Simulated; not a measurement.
# Bands by layer and vacuum level of the (001) face of hcp Hf (6-atom slab), part 3 of 3

How far below the vacuum do the levels of the (001) face of hcp Hf (6-atom slab) lie, and where along the normal do they sit? Spin–orbit coupling is left out of the bands unless a step names it.

DFT, PBEsol, plane-wave PAW, default files, scalar-relativistic.

So far, work function, upper face (eV): step 3 (relaxation) 4.41; step 4 (layer-resolved bands, DOS and potential) 4.41.

### Step 5. Before relaxation

The unrelaxed cell shows how much of the result comes from relaxation.

input.yaml

```yaml
crystal:
  lattice:
    - [3.1967, 0.0, 0.0]
    - [-1.59835, 2.7684234083, 0.0]
    - [0.0, 0.0, 26.6445]
  atoms:
    - { symbol: Hf, position: [0.333333333, 0.666666667, 0.737281615] }
    - { symbol: Hf, position: [0.666666667, 0.333333333, 0.642368969] }
    - { symbol: Hf, position: [0.333333333, 0.666666667, 0.547456323] }
    - { symbol: Hf, position: [0.666666667, 0.333333333, 0.452543677] }
    - { symbol: Hf, position: [0.333333333, 0.666666667, 0.357631031] }
    - { symbol: Hf, position: [0.666666667, 0.333333333, 0.262718385] }
kpoints:
  mp_grid: { grid: [12, 12, 1] }
scf:
  occupations: { method: fermi_dirac, width: 0.05 }
  n_extra_bands: 9
hamiltonian:
  xc: pbesol
  pseudopotentials: { kind: paw }
output:
  forces: true
  write_potential: true
  volumetric_format: []
  efg: { contact_densities: true }
  dos:
    projected: true
    de: 0.05
    e_range: [-30, 12]
    method: { smearing: { sigma: 0.15, scheme: gaussian } }
  eigenstates:
    kpoints:
      - [0.33333333, 0.33333333, 0.0]
      - [0.31666667, 0.31666667, 0.0]
      - [0.3, 0.3, 0.0]
      - [0.28333333, 0.28333333, 0.0]
      - [0.26666667, 0.26666667, 0.0]
      - [0.25, 0.25, 0.0]
      # [... 40 more points ...]
      - [0.36666667, 0.26666667, 0.0]
      - [0.35, 0.3, 0.0]
    e_range: [-8.0, 4.0]
    unfold:
      supercell_matrix: [[1, 0, 0], [0, 1, 0], [0, 0, 1]]
      layers:
        axis: 3
        edges: [0.112594, 0.405087, 0.405187, 0.594813, 0.594913, 0.887406]
```

Run with:

```
$ dft run input.yaml --threads 4 --pin off --max-ram 12288MiB --backend cpu --events-out ev --progress --plain --runs-dir out
```

Elapsed: 26 s, on 4 threads of Arm Neoverse V1, shared host; peak memory 1.1 GiB.

Numbers from this step:

| Quantity | Value |
| --- | --- |
| free energy | -93585.8614 eV |
| energy at zero smearing | -93585.8273 eV |
| smearing term TS | 0.06818 eV |
| Fermi energy | 9.435 eV |
| share of occupied states in no projected shell | 0.0043 of the occupied states in the window |
| DOS at the Fermi level | 8.214 states/eV/cell |
| work function, upper face | 4.452 eV |
| work function, lower face | 4.452 eV |

A(k,E), total over k along the path and E. Zero: Fermi level.

Values in eV⁻¹, 12 rows by 16 columns, each cell a mean:
```
 1.0  2.8  4.2  3.8  4.7  7.1 10.8  9.2  5.1  4.7  5.5  6.4  4.8  5.3  3.3  1.0
 7.9  5.2  3.9  3.1  4.6  5.5  5.2  5.3  5.5  3.8  3.4  2.7  2.5  3.6  5.5  7.8
 2.4  4.6  4.3  5.3  4.9  2.2  0.9  1.4  3.6  4.7  3.2  1.8  0.9  1.4  3.7  2.6
 7.0  5.5  5.9  3.5  0.7  0.2  0.1  0.1  0.3  1.9  3.5  3.8  4.4  4.1  4.1  7.2
 5.8  4.0  1.9  1.9  0.4  0.1  0.1  0.1  0.1  0.9  1.9  1.9  1.6  2.6  4.7  5.5
 0.3  2.4  2.0  1.3  1.7  0.3  0.1  0.1  1.1  1.8  2.0  3.2  4.4  4.4  2.9  0.4
 0.1  0.3  2.1  1.3  1.4  1.9  1.3  1.7  1.7  1.3  1.7  3.2  2.9  1.8  0.2  0.1
 0.1  0.1  0.7  1.6  1.1  1.4  1.4  1.4  1.2  1.3  1.9  0.6  0.2  0.1  0.1  0.1
 0.0  0.0  0.1  1.3  1.3  1.0  1.2  1.0  1.2  1.6  0.7  0.1  0.1  0.0  0.0  0.0
 0.0  0.0  0.0  0.2  1.5  1.2  1.3  1.2  1.5  1.0  0.1  0.0  0.0  0.0  0.0  0.0
 0.0  0.0  0.0  0.0  0.5  1.6  1.4  1.7  1.1  0.1  0.0  0.0  0.0  0.0  0.0  0.0
 0.0  0.0  0.0  0.0  0.0  0.3  1.0  0.7  0.1  0.0  0.0  0.0  0.0  0.0  0.0  0.0
```
Columns: k along the path (Å⁻¹) from 0 to 3.10; rows upwards: E (eV) from -7.7 to 1.29.

Peaks of A(k,E) at the labelled points: for each region the eleven nearest the zero at most, each over 6 % of that point's highest, and the highest may be left out; weight and spread sum the levels within three half widths or 0.3 eV, so near peaks share levels. Peaks of the spectral function, the first 40 of 79 rows:

```
point  weight on  E (eV)  A (1/eV)  weight near the peak  rms spread of levels (eV)
    K      total   -1.98     6.242                     6                      0.098
    K      total   -1.74     19.07                     7                      0.143
    K      total   -1.38     11.12                     3                      0.044
    K      total   -1.04     8.977                     2                          0
    K      total    -0.1     9.711                     6                      0.124
    K      total    0.16     16.38                     8                      0.191
    K      total    0.44     9.383                     4                      0.129
    K        top   -1.72     5.418                 1.934                      0.141
    K        top   -1.38     3.339                 0.908                      0.047
    K        top   -1.04     4.235                 0.987                          0
    K        top    -0.1     3.047                 2.182                      0.119
    K        top    0.16     6.459                 3.009                      0.185
    K        top    0.44     3.846                 1.821                      0.129
    K     middle   -1.98     3.357                 2.807                      0.102
    K     middle   -1.76     8.501                 3.128                       0.14
    K     middle    -1.4     4.455                 1.406                      0.115
    K     middle    -0.1     3.614                 1.635                      0.121
    K     middle    0.14      3.73                 1.981                      0.192
    K     middle    0.44     1.688                 0.358                      0.047
    Γ      total   -7.14     4.079                     1                          0
    Γ      total   -6.56     4.113                     1                          0
    Γ      total   -5.76     4.079                     1                          0
    Γ      total   -4.88     4.105                     1                          0
    Γ      total   -4.14     4.177                     1                          0
    Γ      total   -3.78      4.15                     1                          0
    Γ      total   -0.08     8.515                     2                      0.002
    Γ      total     0.3     8.378                     2                      0.021
    Γ      total    0.62     5.677                     3                      0.234
    Γ      total    1.04     19.87                    10                       0.13
    Γ      total    1.26     17.24                     9                       0.11
    Γ        top   -7.14     0.916                  0.22                          0
    Γ        top   -6.56     1.746                  0.43                          0
    Γ        top   -5.76     1.402                 0.343                          0
    Γ        top   -4.88      1.38                 0.335                          0
    Γ        top   -4.14     1.757                  0.43                          0
    Γ        top   -3.78     1.027                 0.238                          0
    Γ        top   -0.08     3.587                 0.857                      0.002
    Γ        top     0.3      2.63                 0.606                       0.02
    Γ        top    0.62     1.977                 1.025                      0.225
    Γ        top    1.06     5.448                 3.309                      0.132
```

The DOS has structure finer than the step of the table below, so its rows give means over 1 eV, whole bins alone (the curve runs from -30.0 to 0.925 eV). Peaks (eV: height): total -12.2: 92.2, -11.8: 185; Hf 4f -12.2: 92.1, -11.8: 185; Hf 5d -2.5: 4.96, -0.9: 8.86, 0.3: 9.06; Hf 6s -5.0: 1.08, -4.5: 1.40, -3.7: 1.76, -3.1: 1.58; Hf 6p* -0.9: 0.418, 0.3: 0.812.

* holds the states left over by the projection beside any projected weight of its own. The DOS by E, zero at the Fermi level; means over each step; values in states/eV/cell:

```
E (eV)   total    Hf 4f    Hf 5d    Hf 6s   Hf 6p*
   -14       0        0        0        0        0
   -13  0.0407   0.0407   1.2e-5   1.9e-6        0
   -12    82.2     82.2   0.0313  0.00455  0.00280
   -11    1.76     1.76   7.0e-4   8.2e-5   6.7e-5
   -10       0        0        0        0        0
    -9       0        0        0        0        0
    -8       0        0        0   2.1e-5        0
    -7   0.178        0  0.00130    0.175  0.00198
    -6   0.629        0   0.0268    0.589   0.0133
    -5    1.08        0    0.158    0.888   0.0298
    -4    2.24   6.9e-4    0.897     1.28   0.0575
    -3    4.10  0.00202     2.87     1.14   0.0867
    -2    4.58  0.00281     4.02    0.456    0.104
    -1    7.90  0.00559     7.13    0.447    0.313
     0    7.94  0.00554     6.86    0.527    0.548
```

This run's widths, added to any smearing of the DOS itself: Gaussian 0.2 eV, Lorentzian 0.1 eV plus 0.08 an eV of depth. The intensity by binding energy, zero at the Fermi level; values in % of the maximum within 13 eV:

```
binding energy (eV)  21.2 eV  100 eV  400 eV  1486.7 eV  5950 eV
                 -1     1.62   0.231   0.200      0.232    0.422
                  0     45.0    1.29   0.411       1.31     6.33
                  1     98.8    2.44   0.670       2.67     13.7
                  2     49.7    1.41   0.531       1.56     7.34
                  3     35.5    1.22   0.565       1.34     6.27
                  4     11.7   0.818   0.579      0.872     3.24
                  5     3.20   0.786   0.701      0.805     1.95
                  6     1.08   0.973   0.935      0.981     1.60
                  7    0.471    1.36    1.34       1.36     1.61
                  8    0.283    2.11    2.11       2.11     2.19
                  9    0.197    3.78    3.80       3.80     3.84
                 10    0.147    8.60    8.70       8.73     8.76
                 11        -    32.6    33.5       33.8     33.8
                 12        -    97.6    95.9       95.4     95.2
                 13        -    24.5    23.2       22.8     22.7
                 14        -    7.31    7.02       6.93     6.92
                 15        -    3.39    3.28       3.25     3.25
                 16        -    1.94    1.89       1.87     1.87
                 17        -    1.25    1.22       1.21     1.22
                 18        -   0.877   0.857      0.851    0.855
                 19        -   0.648   0.633      0.630    0.633
                 20        -   0.498   0.487      0.484    0.488
                 21        -   0.394   0.386      0.384    0.388
                 22        -   0.320   0.314      0.312    0.316
                 23        -   0.265   0.260      0.259    0.262
                 24        -   0.223   0.219      0.218    0.221
                 25        -   0.190   0.187      0.186    0.190
                 26        -   0.164   0.161      0.161    0.165
                 27        -   0.143   0.141      0.140    0.147
                 28        -   0.126   0.124      0.124    0.134
                 29        -   0.113   0.110      0.111    0.130
```

Maxima picked by a test of local sharpness, so broad peaks and shoulders can be missing; peaks within 0.45 eV of a curve's cut are left out. Valence peaks, by row:

```
photon energy (eV)  binding energy (eV)  height (% of the maximum within 13 eV)  main shell  its share (%)
              21.2                 2.35                                   51.47       Hf 5d          99.79
              21.2                 0.95                                     100       Hf 5d          99.75
               100                 11.9                                     100       Hf 4f          99.99
               400                11.85                                     100       Hf 4f            100
              1487                11.85                                     100       Hf 4f          99.99
              5950                11.85                                     100       Hf 4f          99.95
              5950                 2.35                                   7.903       Hf 5d          84.99
              5950                 0.95                                   13.88       Hf 5d          93.33
```

From the Fermi level. Planar mean, electrostatic potential against z:

z (Å), planar mean, electrostatic potential (eV) and a bar from the least value:
```
      0.0        4.5 ##############################
      0.5        4.5 ##############################
      1.0        4.5 ##############################
      1.5        4.5 ##############################
      2.0        4.5 ##############################
      2.5        4.4 ##############################
      3.0        4.4 ##############################
      3.5        4.4 ##############################
      4.0        4.4 ##############################
      4.5        4.2 ##############################
      5.0        3.7 #############################
      5.5        2.2 ##########################
      6.0       -1.9 ####################
      6.5      -10.3 ######
      7.0      -13.7 
      7.5       -9.8 ######
      8.0       -1.6 ####################
      8.5       -1.4 ####################
      9.0       -9.2 #######
      9.5      -13.5 
     10.0      -10.3 ######
     10.5       -2.1 ###################
     11.0       -1.3 ####################
     11.5       -8.8 ########
     12.0      -13.4 
     12.5      -10.7 #####
     13.0       -2.5 ##################
     13.5       -1.2 #####################
     14.0       -8.4 #########
     14.5      -13.4 
     15.0      -11.0 ####
     15.5       -2.8 ##################
     16.0       -0.9 #####################
     16.5       -7.9 ##########
     17.0      -13.4 #
     17.5      -11.3 ####
     18.0       -3.0 ##################
     18.5       -0.6 ######################
     19.0       -7.2 ###########
     19.5      -13.4 #
     20.0      -12.2 ###
     20.5       -4.0 ################
     21.0        1.4 #########################
     21.5        3.4 ############################
     22.0        4.1 #############################
     22.5        4.3 ##############################
     23.0        4.4 ##############################
     23.5        4.4 ##############################
     24.0        4.4 ##############################
     24.5        4.5 ##############################
     25.0        4.5 ##############################
     25.5        4.5 ##############################
     26.0        4.5 ##############################
```

Spectra as before, but with a recipe of its own (widths, and in some runs the light), which changes peak heights and what is resolved: Gaussian 0.2 eV, Lorentzian 0.1 eV plus 0.08 times the binding energy, unpolarised light, analyser at 60°, emission 0° from the normal, Fermi edge at 77 K; some photon energies differ too.

Levels are drawn here with a half width of 0.08 eV, so heights of A(k,E) don't compare between steps with other widths.

Side by side:

```
                               quantity  this run  base run  difference
         work function, upper face (eV)    4.4522    4.4143      0.0379
         work function, lower face (eV)    4.4522    4.4143      0.0379
DOS at the Fermi level (states/eV/cell)    8.2137    6.6828        1.53
```

The two runs differ clearly in the work function, upper face: 4.45 eV against 4.41 eV.

### Step 6. Summary of results

```json
{
 "work function": "4.41 eV",
 "states held at the top": "0.20 eV at K (49 % on each face); 0.21 eV at K (49 % on each face); -1.14 eV at K (49 % on each face)",
 "Hf 5d centre of the filled part above −10 eV, from the plotted curve, layer 1": "-1.45 eV",
 "Hf 5d centre of the filled part above −10 eV, from the plotted curve, layer 3": "-1.72 eV",
 "Hf 5d centre of the filled part above −10 eV, from the plotted curve, middle": "-1.72 eV"
}
```

The Fermi level of the (001) face of hcp Hf (6-atom slab) lies 4.41 eV below the vacuum. 3 levels of weight over 0.3 between −3.0 and 1.3 eV at the labelled points keep to the outer layers (over 36 % in the top region, under 6 % in the middle), as surface states do (in so thin a slab a quantum-well level with a node in the middle can look the same); of these the nearest to the zero is at 0.20 eV (K), an empty state that only inverse or two-photon photoemission would see. At 21.2 eV the valence spectrum has its highest listed peaks within 10.2 eV at 0.2 eV (Hf 5d), 1.1 eV (Hf 5d) and 2.5 eV (Hf 5d). At 1486.7 eV the valence spectrum has its highest listed peak within 13 eV at 11.8 eV (Hf 4f). The shell named is the one with most of the intensity, cross sections included, not always the one with most states there. With the starting positions, the work function moves from 4.41 to 4.45 eV. Semilocal functionals put filled localised shells such as Hf 4f too near the top of the filled states. The window's lower edge cuts through the Hf 5p line, so its counts, centres and shares of the area are artefacts of the cut. Small or evenly spaced maxima in the DOS and spectra can be ripples of the k-mesh or the slab's few quantum-well levels. Spin–orbit coupling is left out, which matters for the heavy atoms here. The slab's own atoms span 12.3 Å, so bulk bands appear as a few quantum-well levels, and states of the two faces can mix.

[Logs are printed without paths, hosts, clocks, repeated set-up lines and the standing remarks that a program may print on its own settings, such as how far it seeks lower states.]

[Hosts, paths, dates, database ids (printed as entryN), source tags and the programs' standing remarks are cut or masked in the printed files.]

[Maps of the electrostatic potential energy from the program leave out the sawtooth potential of an applied field or a dipole correction, so their vacuum need not be flat; work functions include it.]
